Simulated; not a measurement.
# Se_N (−1) in a 72-atom cell of GaN (P6_3mc), part 2 of 2

One charge state (−1) of a substitutional impurity in GaN (P6_3mc), run in a cell of 72 host atoms with 1 N taken out and 1 Se put in.

Plane-wave PAW DFT, r2SCAN; relaxation and single points of a defect supercell at fixed charge in a uniform background.

So far: Starting point; Relaxing the atoms, r2SCAN.

## (3) Single point on the relaxed structure

Level of this step: plane-wave PAW DFT, r2SCAN; single point of a charged defect supercell on the structure relaxed with r2SCAN; PAW set soft_1.

The relaxed structure is kept and the sampling changed to a 2×2×2 shifted mesh. This run also reports how far each state near the gap is spread.

The sampling is now a 2×2×2 shifted mesh.

The input, qm1.point/input.yaml:

```yaml
crystal:
  checkpoint: "../qm1.relax.run"
  host: checkpoint
total_charge: -1
basis:
  ecutwfc: 500
  xc_grid: 2
hamiltonian:
  xc: r2scan
  pseudopotentials: { kind: paw, paw: { folder: soft_1 } }
kpoints:
  mp_grid: { grid: [2, 2, 2], shift: [0.5, 0.5, 0.5] }
scf:
  occupations: { method: fermi_dirac, width: 0.01 }
  max_iter: 100
output:
  forces: true
  eigenvalues: true
  charged_corrections:
    epsilon: [5.83, 5.83, 6.02]
    static_epsilon: [10.1, 10.1, 11.19]
    defect_position: [0.555556, 0.444444, 0.437947]
  eigenstates: { localisation: true }
  populations: true
  band_densities: [{ bands: [v1, v1] }, { bands: [c1, c1] }]
  write_density: true
  write_potential: true
  volumetric_format: npy
checkpoint:
  read: "../qm1.relax.run"
  write: "../qm1.point.run"
  compress: false
  write_wavefunctions: false
  write_every: 100000
```

On the command line:

```bash
> dft run input.yaml --threads 8 --pin off --max-ram 15073MiB --backend cpu --events-out ev --progress --plain --runs-dir out
```

Numbers of over 12 decimals in the logs are rounded to 6 here.

The log of the run:

```text
[...]
crystal.checkpoint: the structure is that of <dir>, a `relax` run, at its step 6: its result, under r2scan at a charge of -1 e; 72 atoms read, 0 with a starting moment; crystal.structure_sha256 for this input is
[...]
Crystal: 72 atoms, lattice volume = 818.845 Å³
Basis set: ecut = 500 eV, 20899 PW (Γ), exchange–correlation on 144×144×160 points (8 copies of the dense FFT grid, shifted against one another)
Bands: 402, of which v1, the nominal top of the filled ones, is band 330 counted from 1 (329 counted from 0)
Symmetry: 1 space group operations
[...]
k-points: 4 of 8 (time reversal used)
[...]
SCF iter   8: F=-155425.824212 eV  HF=-155425.824212 eV  |F-HF|=7.28e-10  |Δ(HF+E_count)|=   1.11e-9  Δρ=9.35e-7  dr2=5.70e-9  dr2_τ=3.13e-10  ethr=1.52e-11  ⟨swp⟩=7.5  Hψ=8981  notcnv=0
SCF 1 converged in 8 iterations: F = -155425.824212 eV  dr2 = 5.70e-9
[...]
SCF converged after 8 iterations
Free energy (F): -155425.824212 eV
[...]
Internal energy: -155425.824212 eV  (E = F + TS)
E sigma→0 (E₀):  -155425.824212 eV
Fermi energy:    13.806369 eV
[...]
--- Forces (eV/Å), atoms counted from 1 ---
  atom   1  Ga    -0.03678004     0.02800179    -0.01424803
  atom   2  Ga     0.00723541    -0.00973444    -0.00587485
  atom   3  N      0.00070258    -0.04105511     0.02257626
  [... 7 atoms left out ...]
  atom  11  N      0.00100943     0.08002564     0.06128309
  [... 14 atoms left out ...]
  atom  26  Ga     0.05141749     0.02479570     0.01867139
  [... 6 atoms left out ...]
  atom  33  Ga    -0.01558105     0.01586066    -0.00959512
  atom  34  Ga     0.07394751    -0.01852300    -0.00876407
  atom  35  Se    -0.03944685     0.00140948    -0.01110870
  [... 1 atom left out ...]
  atom  37  Ga    -0.00075667     0.01484589     0.00540304
  [... 5 atoms left out ...]
  atom  43  N     -0.06931707    -0.04433760     0.00117309
  [... 14 atoms left out ...]
  atom  58  Ga    -0.04511239    -0.06145318    -0.01521029
  [... 8 atoms left out ...]
  atom  67  N      0.01686609     0.00158894     0.01134978
  [... 5 atoms left out ...]
  max |Σ_I F_I| component: 5.69e-3 eV/Å
[...]
F Makov-Payne    = n/a  (the rows are of the electrons' constant alone; dft place-levels tells what screens the charge)
[...]
--- Band table (eV) ---
[...]
[... further k-points left out ...]
--- Löwdin populations: 72 sites ---
  site symbol       q [e]
     0     Ga     12.1683
     1     Ga     12.1656
     2      N      5.8289
  [... 7 atoms left out ...]
    10      N      5.8284
  [... 14 atoms left out ...]
    25     Ga     12.3034
  [... 6 atoms left out ...]
    32     Ga     12.2802
    33     Ga     12.3056
    34     Se     16.0131
  [... 1 atom left out ...]
    36     Ga     12.1910
  [... 5 atoms left out ...]
    42      N      5.8289
  [... 14 atoms left out ...]
    57     Ga     12.3061
  [... 8 atoms left out ...]
    66      N      5.8292
  [... 5 atoms left out ...]
  spilling = 0.001765 (of n_electrons = 660.000000)
--- Band densities, each state counted as filled ---
  window                                       electrons  max residual (eV)  cut levels
  bands: [v1, v1]                               2.000000             3.2e-9           0
  bands: [c1, c1]                               2.000000             8.1e-5           0
```

It took 89 s on 8 threads of Arm Neoverse V2, shared host; peak memory 7.5 GiB.

Under r2SCAN at a 2×2×2 shifted mesh the largest force component on this structure is 0.08 eV/Å.

States next to the filling edge at the first k-point, on the run's own zero (eigenstates.tsv). The participation number counts the atoms that a state is spread over, of 72; bands count from 0.

| spin | band | energy (eV) | occupation | participation | largest share on | share |
| --- | --- | --- | --- | --- | --- | --- |
| both | 324 | 9.139 | 2.00 | 38.0 | Se35 | 0.06 |
| both | 325 | 9.164 | 2.00 | 43.6 | N4 | 0.04 |
| both | 326 | 9.196 | 2.00 | 42.2 | Se35 | 0.06 |
| both | 327 | 9.399 | 2.00 | 47.0 | Se35 | 0.04 |
| both | 328 | 9.458 | 2.00 | 44.8 | Se35 | 0.05 |
| both | 329 | 13.511 | 2.00 | 65.3 | N19 | 0.03 |
| both | 330 | 14.146 | 0.00 | 42.7 | Ga26 | 0.06 |
| both | 331 | 14.277 | 0.00 | 49.4 | Ga34 | 0.06 |
| both | 332 | 14.482 | 0.00 | 60.5 | Ga58 | 0.04 |
| both | 333 | 14.526 | 0.00 | 61.9 | N28 | 0.03 |
| both | 334 | 14.679 | 0.00 | 61.7 | Ga34 | 0.03 |

Under r2SCAN at the first k-point of a 2×2×2 shifted mesh, the highest filled state is spread over 65 of 72 atoms, and the lowest empty one, 0.63 eV above it, is spread over 43 of 72 atoms.

Valence electrons by atom (Löwdin), nearest atoms first, with the excess over far atoms of the same element, which can also hold differences between inequivalent host sites (the log counts sites from 0):

| atom | distance from the centre (Å) | electrons | excess |
| --- | --- | --- | --- |
| Se35 | 0.02 | 16.013 | - |
| Ga34 | 2.31 | 12.306 | 0.131 |
| Ga26 | 2.31 | 12.303 | 0.129 |
| Ga58 | 2.32 | 12.306 | 0.132 |
| Ga33 | 2.36 | 12.280 | 0.106 |
| N43 | 3.22 | 5.829 | -0.004 |
| N11 | 3.22 | 5.828 | -0.004 |
| N67 | 3.23 | 5.829 | -0.003 |

Smooth density of the highest filled band in the ac plane at fractional y = 0.444, through the centre, with atoms of Ga and N and Se within 0.45 Å of it.

Values in units of 1e-2 Å⁻³, 13 rows by 16 columns, each cell a mean:
```
 0.1  0.1  0.4  2.1  1.0  0.1  0.2  0.2  2.3  2.5  0.3  0.2  0.1  0.8  2.1  0.6
 0.1  0.1  0.2  0.8  0.4  0.1  0.2  0.1  0.9  1.1  0.1  0.2  0.1  0.3  0.8  0.2
 0.3  0.3  0.3  0.0  0.2  0.2  0.3  0.6  0.3  0.2  0.5  0.2  0.2  0.2  0.0  0.3
 0.1  0.1  0.2 -0.2  0.1  0.1  0.1  0.4 -0.1 -0.3  0.3  0.1  0.1  0.1 -0.2  0.2
 0.1  0.1  0.1  0.3  0.2  0.1  0.1  0.1  0.3  0.3  0.1  0.1  0.1  0.2  0.3  0.1
 0.1  0.1  0.1  0.1  0.2  0.2  0.1  0.0  0.1  0.0  0.0  0.1  0.2  0.2  0.1  0.1
 0.1  0.1  0.3  1.6  0.7  0.1  0.0  0.1  0.1  0.1  0.1  0.0  0.0  0.5  1.6  0.4
 0.0  0.0  0.4  2.0  1.1  0.0  0.0  0.1  0.1  0.1  0.1  0.0  0.0  0.8  2.0  0.6
 0.1  0.1  0.2  0.2  0.2  0.1  0.0  0.0  0.1  0.1  0.0  0.0  0.1  0.2  0.2  0.2
 0.1  0.1  0.3 -0.4  0.1  0.2  0.0  0.1  0.1  0.1  0.1  0.0  0.1  0.2 -0.5  0.2
 0.1  0.1  0.1  0.2  0.2  0.1  0.1  0.1  0.1  0.0  0.1  0.1  0.1  0.2  0.2  0.1
 0.1  0.1  0.1  0.1  0.1  0.1  0.1  0.3  0.5  0.5  0.3  0.1  0.1  0.1  0.1  0.1
 0.2  0.3  0.1  0.2  0.1  0.2  0.3  0.2  0.2  0.2  0.2  0.3  0.2  0.1  0.2  0.1
```
Columns run along a (9.5 Å), rows up along c (10.4 Å). Atoms in or near the plane, at fractional coordinates: Ga at (0.22, 0.25), N at (0.22, 0.44), Ga at (0.22, 0.75), N at (0.22, 0.94), Ga at (0.56, 0.21), Se at (0.56, 0.44), Ga at (0.56, 0.75), N at (0.56, 0.94), Ga at (0.89, 0.25), N at (0.89, 0.44), Ga at (0.89, 0.75), N at (0.89, 0.94).

Smooth density of the lowest empty band in the ac plane at fractional y = 0.444, through the centre, with atoms of Ga and N and Se within 0.45 Å of it.

Ten even steps from '_' (-0.030 Å⁻³) to '@' (0.053 Å⁻³), each cell a mean:
```
--------========------------======------------======--
--------==++====----------==##@@##==----------======--
--------------------------==++**++--------------------
----------------------======----========--------------
----------------------====++====++++====--------------
----------------------======::__--++====--------------
------------------------====----======----------------
----------------------------======--------------------
------------------------------------------------------
------------------------------------------------------
------------------------------------------------------
----------====--------------------------------======--
--------==**%%**==--------------------------==%%@@**==
--------==++##**==--------------------------==####++==
----------======------------------------------====----
------------------------------------------------------
--------------==----------------------------==----====
------------::----------------------------------------
------------------------------------------------------
------------------------------------------------------
--------------------------==========------------------
------------------------==============----------------
------------------------================--------------
--------------------------------------==--------------
```
Columns run along a (9.5 Å), rows up along c (10.4 Å). Atoms in or near the plane, at fractional coordinates: Ga at (0.22, 0.25), N at (0.22, 0.44), Ga at (0.22, 0.75), N at (0.22, 0.94), Ga at (0.56, 0.21), Se at (0.56, 0.44), Ga at (0.56, 0.75), N at (0.56, 0.94), Ga at (0.89, 0.25), N at (0.89, 0.44), Ga at (0.89, 0.75), N at (0.89, 0.94).

Electrostatic potential energy in the ac plane at fractional y = 0.444, through the centre, with atoms of Ga and N and Se within 0.45 Å of it. With pseudopotentials it is smooth inside the atoms' cores, unlike the true potential.

Ten even steps from '0' (-27 eV) to '9' (42 eV), each cell a mean:
```
444430014444530014444430014
555520014555530004555530004
555542235555542235555552135
555544445555554445555554445
555446754555446754555546754
455469984555459984555459984
555458964555458974555448974
555544444555544444555544444
555555555555555555555555555
555555555555555555555555555
544555555555555555555555555
444454455445543334554554455
444430025555424533455540014
555520014555436753455530004
555542135555433433555552135
555554445555543345555554445
555546654555544445555546654
555459984555446754555459984
555458974555459984555458974
555544444555448974555544444
555555555555544444555555555
555555555555555555555555555
544555555545555555545555555
444454455444554455444454455
```
Columns run along a (9.5 Å; values clipped at the 3rd and 97th percentile), rows up along c (10.4 Å). Atoms in or near the plane, at fractional coordinates: Ga at (0.22, 0.25), N at (0.22, 0.44), Ga at (0.22, 0.75), N at (0.22, 0.94), Ga at (0.56, 0.21), Se at (0.56, 0.44), Ga at (0.56, 0.75), N at (0.56, 0.94), Ga at (0.89, 0.25), N at (0.89, 0.44), Ga at (0.89, 0.75), N at (0.89, 0.94).

## (4) Summary of results

| Quantity | Value |
| --- | --- |
| charge | −1 |
| total moment | none, the run has no spin polarisation |
| energy gained in the first finished relaxation of this state as set up | 8.55 eV, from the randomly displaced start |
| largest displacement from the ideal sites | 0.41 Å |
| neighbours of Se35 | Ga 2.31, Ga 2.32, Ga 2.32, Ga 2.34, N 3.22, N 3.23, N 3.23, N 3.23, N 3.23, N 3.24, N 3.24, N 3.24, N 3.24, Ga 3.25 Å |
| move of Se35 off its site | 0.03 Å |
| highest filled state at the first k-point | spread over 65 of 72 atoms |
| lowest empty state at the first k-point | 0.63 eV above it, spread over 43 of 72 atoms |

**Reading.** At charge −1 the cell relaxes by 8.55 eV from its start (a figure that depends in part on that start) in its first finished relaxation; after the last one (r2SCAN) atoms stand up to 0.41 Å from the ideal sites; at the first k-point the highest filled state is spread over 65 of 72 atoms and the lowest empty one lies 0.63 eV above it. The energy fell by 8.545 eV from the randomly displaced start; against the sites as typed, Ga33 ends farthest off, by 0.41 Å, once the mean shift is taken out. What this leaves open: r2SCAN makes the gap too small and tends to spread out bound carriers.

[Logs are printed without paths, hosts, clocks, repeated set-up lines and the standing remarks that a program may print on its own settings, such as how far it seeks lower states.]

[Hosts, paths, dates, database ids (printed as entryN), source tags and the programs' standing remarks are cut or masked in the printed files.]

[A defect's name tells the site on which it was built; relaxed atoms can leave that site.]

[For some hosts the program warned that the k-mesh of the response run may be too coarse for force constants and the static dielectric constant; such warnings are not shown here.]
